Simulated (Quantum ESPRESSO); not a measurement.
# Angle-resolved view of the (211) face of fcc Al (24-atom slab), part 4 of 5

How far below the vacuum do the levels of the (211) face of fcc Al (24-atom slab) lie, and where along the normal do they sit?

Quantum ESPRESSO 7.5; DFT, PBEsol, plane waves, ultrasoft GBRV pseudopotentials, scalar-relativistic.

So far. Step 5 (Projected DOS and spectra): At the Fermi level the DOS is 10.17 states/eV a cell, and on the broadened curves Al 3p holds 66 % of the total there.

## (6) Bands by layer

The bands are solved at chosen points on the fixed potential, and their plane-wave coefficients give each state's share by layer.

bands.in reads:

```
&control
  calculation = 'bands'
  prefix = 'pes'
  outdir = './tmp'
  pseudo_dir = './pp'
  verbosity = 'high'
/
&system
  ibrav = 0
  nat = 24
  ntyp = 1
  ecutwfc = 40.0
  ecutrho = 200.0
  occupations = 'smearing'
  nbnd = 59
  smearing = 'fd'
  degauss = 0.00367
/
&electrons
  conv_thr = 1.4e-07
  mixing_beta = 0.3
  electron_maxstep = 120
  mixing_mode = 'local-TF'
  diago_full_acc = .true.
/
ATOMIC_SPECIES
Al 26.9815 al_pbesol_v1.uspp.F.UPF
CELL_PARAMETERS angstrom
 2.863506460 0.000000000 0.000000000
 -5.727012930 7.014130450 0.000000000
 0.000000000 0.000000000 35.012331210
ATOMIC_POSITIONS crystal
Al 0.039921150 0.519960570 0.771050290
Al 0.876582350 0.188291180 0.747734370
Al 0.709766350 0.854883180 0.724804510
Al 0.540564140 0.520282070 0.700484740
Al 0.375854820 0.187927410 0.676873600
Al 0.207713020 0.853856510 0.653416840
Al 0.041783950 0.520891980 0.629923760
Al 0.875000000 0.187500000 0.606242690
Al 0.708333330 0.854166670 0.582633200
Al 0.541666670 0.520833330 0.559023710
Al 0.375000000 0.187500000 0.535414230
Al 0.208333330 0.854166670 0.511804740
Al 0.041666670 0.520833330 0.488195260
Al 0.875000000 0.187500000 0.464585770
Al 0.708333330 0.854166670 0.440976290
Al 0.541666670 0.520833330 0.417366800
Al 0.375000000 0.187500000 0.393757310
Al 0.208215410 0.854107710 0.370076240
Al 0.042286300 0.521143150 0.346583160
Al 0.874145180 0.187072590 0.323126410
Al 0.709436420 0.854718210 0.299515250
Al 0.540234120 0.520117060 0.275195490
Al 0.373417670 0.186708830 0.252265620
Al 0.210078440 0.855039220 0.228949720
K_POINTS crystal
35
 0.50000000 0.00000000 0.00000000 1
 0.45000000 0.00000000 0.00000000 1
 0.40000000 0.00000000 0.00000000 1
 0.35000000 0.00000000 0.00000000 1
 0.30000000 0.00000000 0.00000000 1
 0.25000000 0.00000000 0.00000000 1
 ! [... 27 more points ...]
 0.37500000 -0.37500000 0.00000000 1
 0.43750000 -0.43750000 0.00000000 1
```

The run is started by

```
$ OMP_NUM_THREADS=1 mpirun -n 4 pw.x -nk 4 -in bands.in > bands.out
```

Output:

```text
[banner, memory and clock lines left out]
Program PWSCF v.7.5 starts

          URL

     Atomic positions and unit cell read from directory:
     ./tmp/pes.save/

     Message from routine setup:
     using ibrav=0 with symmetry is DISCOURAGED, use correct ibrav instead

     G-vector sticks info

     bravais-lattice index     =            0
     lattice parameter (alat)  =       5.4112  a.u.
     unit-cell volume          =    4745.5837 (a.u.)^3
     number of atoms/cell      =           24
     number of atomic types    =            1
     number of electrons       =        72.00
     number of Kohn-Sham states=           59
     kinetic-energy cutoff     =      40.0000  Ry
     charge density cutoff     =     200.0000  Ry
     Exchange-correlation= SLA  PW   PSX  PSC
                           (   1   4  10   8   0   0   0)

     celldm(1)=   5.411243  celldm(2)=   0.000000  celldm(3)=   0.000000
     celldm(4)=   0.000000  celldm(5)=   0.000000  celldm(6)=   0.000000

     crystal axes: (cart. coord. in units of alat)
               a(1) = (   1.000000   0.000000   0.000000 )
               a(2) = (  -2.000000   2.449490   0.000000 )
               a(3) = (   0.000000   0.000000  12.227083 )

     reciprocal axes: (cart. coord. in units 2 pi/alat)
               b(1) = (  1.000000  0.816496 -0.000000 )
               b(2) = (  0.000000  0.408248  0.000000 )
               b(3) = (  0.000000 -0.000000  0.081786 )

     PseudoPot. # 1 for Al read from file:
     ./pp/al_pbesol_v1.uspp.F.UPF
     Pseudo is Ultrasoft + core correction, Zval =  3.0
     Generated by new atomic code, or converted to UPF format
     Using radial grid of  893 points,  3 beta functions with:
                l(1) =   0
                l(2) =   1
                l(3) =   2
     Q(r) pseudized with  8 coefficients,  rinner =    0.900   0.900   0.900
                                                       0.900   0.900

     atomic species   valence    mass     pseudopotential
     Al                3.00    26.98150     Al( 1.00)

      2 Sym. Ops. (no inversion) found

                                    s                        frac. trans.

      isym =  1     identity

 cryst.   s( 1) = (     1          0          0      )
                  (     0          1          0      )
                  (     0          0          1      )

 cart.    s( 1) = (  1.0000000  0.0000000  0.0000000 )
                  (  0.0000000  1.0000000  0.0000000 )
                  (  0.0000000  0.0000000  1.0000000 )

      isym =  2     inv. 180 deg rotation - cart. axis [1,0,0]

 cryst.   s( 2) = (    -1          0          0      )
                  (     4          1          0      )
                  (     0          0          1      )

 cart.    s( 2) = ( -1.0000000 -0.0000000  0.0000000 )
                  (  0.0000000  1.0000000  0.0000000 )
                  (  0.0000000  0.0000000  1.0000000 )

   Cartesian axes

     site n.     atom                  positions (alat units)
         1        Al     tau(   1) = (  -1.0000000   1.2736382   9.4276959  )
         2        Al     tau(   2) = (   0.5000000   0.4612174   9.1426102  )
         3        Al     tau(   3) = (  -1.0000000   2.0940278   8.8622449  )
         4        Al     tau(   4) = (  -0.5000000   1.2744257   8.5648851  )
         5        Al     tau(   5) = (  -0.0000000   0.4603263   8.2761897  )
         6        Al     tau(   6) = (  -1.5000000   2.0915130   7.9893819  )
         7        Al     tau(   7) = (  -1.0000000   1.2759197   7.7021301  )
         8        Al     tau(   8) = (   0.5000000   0.4592794   7.4125797  )
         9        Al     tau(   9) = (  -1.0000000   2.0922727   7.1239045  )
        10        Al     tau(  10) = (  -0.5000000   1.2757760   6.8352293  )
        11        Al     tau(  11) = (  -0.0000000   0.4592794   6.5465542  )
        12        Al     tau(  12) = (  -1.5000000   2.0922727   6.2578790  )
        13        Al     tau(  13) = (  -1.0000000   1.2757760   5.9692040  )
        14        Al     tau(  14) = (   0.5000000   0.4592794   5.6805288  )
        15        Al     tau(  15) = (  -1.0000000   2.0922727   5.3918537  )
        16        Al     tau(  16) = (  -0.5000000   1.2757760   5.1031785  )
[...]
Crystallographic axes

     site n.     atom                  positions (cryst. coord.)
[...]
17        Al     tau(  17) = (  0.3750000  0.1875000  0.3937573  )
        18        Al     tau(  18) = (  0.2082154  0.8541077  0.3700762  )
        19        Al     tau(  19) = (  0.0422863  0.5211432  0.3465832  )
        20        Al     tau(  20) = (  0.8741452  0.1870726  0.3231264  )
        21        Al     tau(  21) = (  0.7094364  0.8547182  0.2995153  )
        22        Al     tau(  22) = (  0.5402341  0.5201171  0.2751955  )
        23        Al     tau(  23) = (  0.3734177  0.1867088  0.2522656  )
        24        Al     tau(  24) = (  0.2100784  0.8550392  0.2289497  )

     number of k points=    35  Fermi-Dirac smearing, width (Ry)=  0.0037
                       cart. coord. in units 2pi/alat
        k(    1) = (   0.5000000   0.4082482   0.0000000), wk =   0.0571429
        k(    2) = (   0.4500000   0.3674234   0.0000000), wk =   0.0571429
        k(    3) = (   0.4000000   0.3265986   0.0000000), wk =   0.0571429
        k(    4) = (   0.3500000   0.2857738   0.0000000), wk =   0.0571429
        k(    5) = (   0.3000000   0.2449489   0.0000000), wk =   0.0571429
        k(    6) = (   0.2500000   0.2041241   0.0000000), wk =   0.0571429
        k(    7) = (   0.2000000   0.1632993   0.0000000), wk =   0.0571429
        k(    8) = (   0.1500000   0.1224745   0.0000000), wk =   0.0571429
        k(    9) = (   0.1000000   0.0816496   0.0000000), wk =   0.0571429
        k(   10) = (   0.0500000   0.0408248   0.0000000), wk =   0.0571429
        k(   11) = (   0.0000000   0.0000000   0.0000000), wk =   0.0571429
        k(   12) = (   0.0000000   0.0510310   0.0000000), wk =   0.0571429
        k(   13) = (   0.0000000   0.1020621   0.0000000), wk =   0.0571429
        k(   14) = (   0.0000000   0.1530931   0.0000000), wk =   0.0571429
        k(   15) = (   0.0000000   0.2041241   0.0000000), wk =   0.0571429
        k(   16) = (   0.5000000   0.6123724   0.0000000), wk =   0.0571429
[...]
cryst. coord.
[...]
k(   28) = (   0.0714286   0.0714286   0.0000000), wk =   0.0571429
        k(   29) = (   0.0357143   0.0357143   0.0000000), wk =   0.0571429
        k(   30) = (   0.0625000  -0.0625000   0.0000000), wk =   0.0571429
        k(   31) = (   0.1250000  -0.1250000   0.0000000), wk =   0.0571429
        k(   32) = (   0.1875000  -0.1875000   0.0000000), wk =   0.0571429
        k(   33) = (   0.3125000  -0.3125000   0.0000000), wk =   0.0571429
        k(   34) = (   0.3750000  -0.3750000   0.0000000), wk =   0.0571429
        k(   35) = (   0.4375000  -0.4375000   0.0000000), wk =   0.0571429

     Dense  grid:   226607 G-vectors     FFT dimensions: (  25,  80, 300)

     Smooth grid:   162083 G-vectors     FFT dimensions: (  24,  72, 270)

     Dynamical RAM for                 wfc:      18.25 MB

     Dynamical RAM for     wfc (w. buffer):      18.25 MB

     Dynamical RAM for           str. fact:       3.46 MB

     Dynamical RAM for           local pot:       0.00 MB

     Dynamical RAM for          nlocal pot:      66.82 MB

     Dynamical RAM for                qrad:       0.32 MB

     Dynamical RAM for          rho,v,vnew:      24.11 MB

     Dynamical RAM for           G-vectors:      14.20 MB

     Dynamical RAM for          h,s,v(r/c):       0.64 MB

     Dynamical RAM for          <psi|beta>:       0.19 MB

     Dynamical RAM for                 psi:      36.50 MB

     Dynamical RAM for                hpsi:      36.50 MB

     Dynamical RAM for                spsi:      36.50 MB

     Dynamical RAM for      wfcinit/wfcrot:      36.58 MB

     Dynamical RAM for           addusdens:      75.21 MB

     The potential is recalculated from file :
     ./tmp/pes.save/charge-density

     negative rho (up, down):  5.950E-04 0.000E+00
     Starting wfcs are   96 randomized atomic wfcs

     Band Structure Calculation
     Davidson diagonalization with overlap

     Computing kpt #:     1  of     9 on this pool

     Computing kpt #:     2  of     9 on this pool

     Computing kpt #:     3  of     9 on this pool

     Computing kpt #:     4  of     9 on this pool

     Computing kpt #:     5  of     9 on this pool

     Computing kpt #:     6  of     9 on this pool

     Computing kpt #:     7  of     9 on this pool

     Computing kpt #:     8  of     9 on this pool

     Computing kpt #:     9  of     9 on this pool

     ethr =  1.94E-10,  avg # of iterations = 60.7

     End of band structure calculation

          k = 0.5000 0.4082 0.0000 ( 20162 PWs)   bands (ev):

    -3.9584  -3.9584  -3.6973  -3.6973  -3.2607  -3.2607  -2.6727  -2.6727
    -1.9508  -1.9508  -1.1554  -1.1554  -1.0970  -1.0970  -1.0567  -1.0567
    -0.8581  -0.8581  -0.8360  -0.8360  -0.4851  -0.4851  -0.4648  -0.4648
    -0.2021  -0.2021   0.0602   0.0602   0.4540   0.4540   0.8223   0.8223
     1.1446   1.1446   1.4243   1.4243   1.7680   1.7680   1.9413   1.9413
     2.5374   2.5374   2.8800   2.8800   2.9850   2.9850   3.6062   3.6062
     3.8661   3.8661   4.2657   4.2657   4.7920   4.7920   5.1836   5.1836
     5.4258   5.4258   6.3402

          k = 0.4500 0.3674 0.0000 ( 20161 PWs)   bands (ev):

    -4.7646  -4.5021  -4.0631  -3.4722  -3.0118  -2.7605  -2.7400  -2.4408
    -2.3211  -2.1794  -1.9309  -1.7556  -1.6850  -1.3018  -1.2363  -1.0714
    -1.0166  -0.8520  -0.7399  -0.6460  -0.5070  -0.4878  -0.2609  -0.2116
     0.0612   0.1499   0.2300   0.3824   0.5453   0.7298   0.9264   1.0397
     1.2788   1.3879   1.4348   1.8009   1.8782   1.9374   1.9663   2.2773
     2.5099   2.6186   2.7543   2.9957   3.0407   3.3612   3.5952   3.7629
     3.8838   4.1247   4.2619   4.3718   4.7650   4.9038   5.2727   5.4510
     5.5605   5.6577   5.7367

          k = 0.4000 0.3266 0.0000 ( 20176 PWs)   bands (ev):

    -5.4277  -5.1643  -4.7241  -4.1332  -3.6679  -3.4642  -3.3444  -2.9849
    -2.5255  -2.3808  -1.9296  -1.6888  -1.6318  -1.5395  -1.3686  -1.2430
[...]
5.1245   5.2124   5.3727

          k = 0.3500 0.2858 0.0000 ( 20240 PWs)   bands (ev):

[...]
5.3231   5.5233   5.6566

          k = 0.3000 0.2449 0.0000 ( 20273 PWs)   bands (ev):

[...]
5.8879   5.9569   6.1581

          k = 0.2500 0.2041 0.0000 ( 20292 PWs)   bands (ev):

[...]
6.0816   6.3395   6.7182

          k = 0.2000 0.1633 0.0000 ( 20268 PWs)   bands (ev):

[...]
6.5093   6.6038   6.8842

          k = 0.1500 0.1225 0.0000 ( 20338 PWs)   bands (ev):

[...]
6.9176   7.0190   7.0704

          k = 0.1000 0.0816 0.0000 ( 20367 PWs)   bands (ev):

[...]
7.2076   7.3957   7.4767

          k = 0.0500 0.0408 0.0000 ( 20373 PWs)   bands (ev):

[...]
7.4162   7.4959   7.6425

          k = 0.0000 0.0000 0.0000 ( 20393 PWs)   bands (ev):

[...]
7.3449   7.9570   8.0495

          k = 0.0000 0.0510 0.0000 ( 20341 PWs)   bands (ev):

[...]
7.5289   7.6866   8.0858

          k = 0.0000 0.1021 0.0000 ( 20351 PWs)   bands (ev):

[...]
7.8815   8.0715   8.1036

          k = 0.0000 0.1531 0.0000 ( 20324 PWs)   bands (ev):

[...]
8.0442   8.1218   8.3249

          k = 0.0000 0.2041 0.0000 ( 20338 PWs)   bands (ev):

[...]
8.5338   8.5871   8.8609

          k = 0.5000 0.6124 0.0000 ( 20128 PWs)   bands (ev):

[...]
4.7254   4.7254   4.9470

[...]
k = 0.0714 0.0875 0.0000 ( 20364 PWs)   bands (ev):

[...]
7.3640   7.4415   7.6243

          k = 0.0357 0.0437 0.0000 ( 20371 PWs)   bands (ev):

[...]
7.5189   7.5753   7.6567

          k = 0.0625 0.0255 0.0000 ( 20362 PWs)   bands (ev):

[...]
7.2107   7.4149   7.5774

          k = 0.1250 0.0510 0.0000 ( 20376 PWs)   bands (ev):

[...]
7.1097   7.1721   7.2282

          k = 0.1875 0.0765 0.0000 ( 20332 PWs)   bands (ev):

[...]
6.5344   6.7078   6.8464

          k = 0.3125 0.1276 0.0000 ( 20250 PWs)   bands (ev):

[...]
5.6513   5.8067   5.8805

          k = 0.3750 0.1531 0.0000 ( 20235 PWs)   bands (ev):

[...]
4.1000   4.1390   4.5339   4.5779   4.6697   4.7529   4.9935   5.0374
     5.1600   5.3680   5.5916

          k = 0.4375 0.1786 0.0000 ( 20176 PWs)   bands (ev):

    -4.4289  -4.1714  -4.0616  -3.8240  -3.7129  -3.3873  -3.1219  -2.8009
    -2.3826  -2.2502  -2.0839  -1.9902  -1.8921  -1.6583  -1.5526  -1.4914
    -1.2451  -1.1800  -0.9624  -0.6566  -0.4588  -0.2922  -0.1564   0.0412
     0.5255   0.6643   0.7671   0.9206   0.9492   1.1676   1.5163   1.7414
     1.8609   1.8979   2.0318   2.0825   2.3816   2.6075   2.8478   2.8833
     2.9755   3.0214   3.2967   3.3990   3.4203   3.5192   3.6151   3.8241
     3.9465   4.0080   4.2186   4.2879   4.3309   4.4423   4.4928   4.6648
     4.8204   4.9377   5.0159

     XML data file, pseudopotentials, collected wavefunctions

                                        0.00s GPU  (     560 calls)
```

It took 4.7 min on 4 MPI ranks of Arm Neoverse V2, shared host; 19 min of CPU time.

A(k,E), total over k along the path and E. Zero: Fermi level.

Ten even steps from '0' (0.1 eV⁻¹) to '9' (13.7 eV⁻¹), each cell a mean:
```
345443223121664342431224332456
444334235212664445542235235456
244442223215855464212223233359
555432121121655533411122334457
234442343222443443322233443434
566552312321444335322320125554
442421210112334434322210115533
433733201122233332312312122441
445523222322433221333222221345
454322211242135332223310103531
544252012023454221232012121454
865342211122244322253111222232
953312211224344421133210101333
143022012125336312221012133333
331112321212532233333321212135
131111112223442312202211123124
321112221131632333101212232115
222101332311622332122331121127
211121111222133231101212241121
212101333200011112121232311230
012221133211000011101133321220
011201122110011112121122212310
```
Columns: k along the path (Å⁻¹) from 0 to 4.78 (not evenly spaced); rows upwards: E (eV) from -7.7 to 1.61.

[end of part 4 of 5]

[Logs are printed without paths, hosts, clocks, repeated set-up lines and the standing remarks that a program may print on its own settings, such as how far it seeks lower states.]

[Hosts, paths, dates, database ids (printed as entryN), source tags and the programs' standing remarks are cut or masked in the printed files.]

[Maps of the electrostatic potential energy from the unnamed code leave out the sawtooth potential of an applied field or a dipole correction, so their vacuum need not be flat; work functions include it.]
